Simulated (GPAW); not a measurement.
An input for GPAW 26.7.0 (GaP (R-3m)):

```python
import json
import numpy as np
from gpaw.mpi import world
from gpaw import GPAW
from gpaw.spinorbit import soc_eigenstates

path = [[0.000000, 0.000000, 0.000000],
    [0.062500, 0.062500, 0.062500],
    [0.125000, 0.125000, 0.125000],
    [0.187500, 0.187500, 0.187500],
    [0.250000, 0.250000, 0.250000],
    [0.312500, 0.312500, 0.312500],
    [0.375000, 0.375000, 0.375000],
    [0.437500, 0.437500, 0.437500],
    [0.500000, 0.500000, 0.500000],
    [0.539131, 0.460869, 0.500000],
    [0.578262, 0.421738, 0.500000],
    [0.617393, 0.382607, 0.500000],
    [0.656523, 0.343477, 0.500000],
    [0.695654, 0.304346, 0.500000],
    [0.734785, 0.265215, 0.500000],
    [0.773916, 0.226084, 0.500000],
    [0.813047, 0.186953, 0.500000],
    [0.500000, -0.186953, 0.186953],
    [0.500000, -0.163584, 0.163584],
    [0.500000, -0.140215, 0.140215],
    [0.500000, -0.116846, 0.116846],
    [0.500000, -0.093477, 0.093477],
    [0.500000, -0.070107, 0.070107],
    [0.500000, -0.046738, 0.046738],
    [0.500000, -0.023369, 0.023369],
    [0.500000, 0.000000, 0.000000],
    [0.437500, 0.000000, 0.000000],
    [0.375000, 0.000000, 0.000000],
    [0.312500, 0.000000, 0.000000],
    [0.250000, 0.000000, 0.000000],
    [0.187500, 0.000000, 0.000000],
    [0.125000, 0.000000, 0.000000],
    [0.062500, 0.000000, 0.000000],
    [0.000000, 0.000000, 0.000000],
    [0.042935, -0.042935, 0.000000],
    [0.085869, -0.085869, 0.000000],
    [0.128804, -0.128804, 0.000000],
    [0.171738, -0.171738, 0.000000],
    [0.214673, -0.214673, 0.000000],
    [0.257607, -0.257607, 0.000000],
    [0.300542, -0.300542, 0.000000],
    [0.343477, -0.343477, 0.000000],
    [0.656523, 0.000000, 0.343477],
    [0.636958, 0.000000, 0.363042],
    [0.617393, 0.000000, 0.382607],
    [0.597827, 0.000000, 0.402173],
    [0.578262, 0.000000, 0.421738],
    [0.558696, 0.000000, 0.441304],
    [0.539131, 0.000000, 0.460869],
    [0.519565, 0.000000, 0.480435],
    [0.500000, 0.000000, 0.500000],
    [0.437500, 0.000000, 0.437500],
    [0.375000, 0.000000, 0.375000],
    [0.312500, 0.000000, 0.312500],
    [0.250000, 0.000000, 0.250000],
    [0.187500, 0.000000, 0.187500],
    [0.125000, 0.000000, 0.125000],
    [0.062500, 0.000000, 0.062500],
    [0.000000, 0.000000, 0.000000]]
calc = GPAW('gs.gpw').fixed_density(kpts=path,
    symmetry='off',
    nbands=18,
    convergence={'bands': 14},
    txt='bands.txt')
res = {}
kpts = calc.get_ibz_k_points()
res['kpts'] = kpts
res['eigenvalues'] = [calc.get_eigenvalues(kpt=k) for k in range(len(kpts))]
res['n_electrons'] = calc.get_number_of_electrons()
res['soc'] = soc_eigenstates(calc).eigenvalues()

if world.rank == 0:
    with open('result.json', 'w') as f:
        json.dump(res, f, default=lambda x: x.tolist())
```

```sh
mpirun -n 4 gpaw python run.py
```

**Question.** How long will it take on 4 MPI ranks of Arm Neoverse V1, shared host, and how much memory?

It took 22 s; on shared hardware allow 11 s to 44 s. Peak host memory was 0.86 GiB.

[Paths, hosts, dates, memory and timing lines, banners, echoed tables and standing remarks are left out of the program output.]

[Logs are printed without paths, hosts, clocks, repeated set-up lines and the standing remarks that a program may print on its own settings, such as how far it seeks lower states.]

[Runs of the session that timed out or met a known fault of the program may be left out.]

[Hosts, paths, dates, database ids (printed as entryN), source tags and the programs' standing remarks are cut or masked in the printed files.]
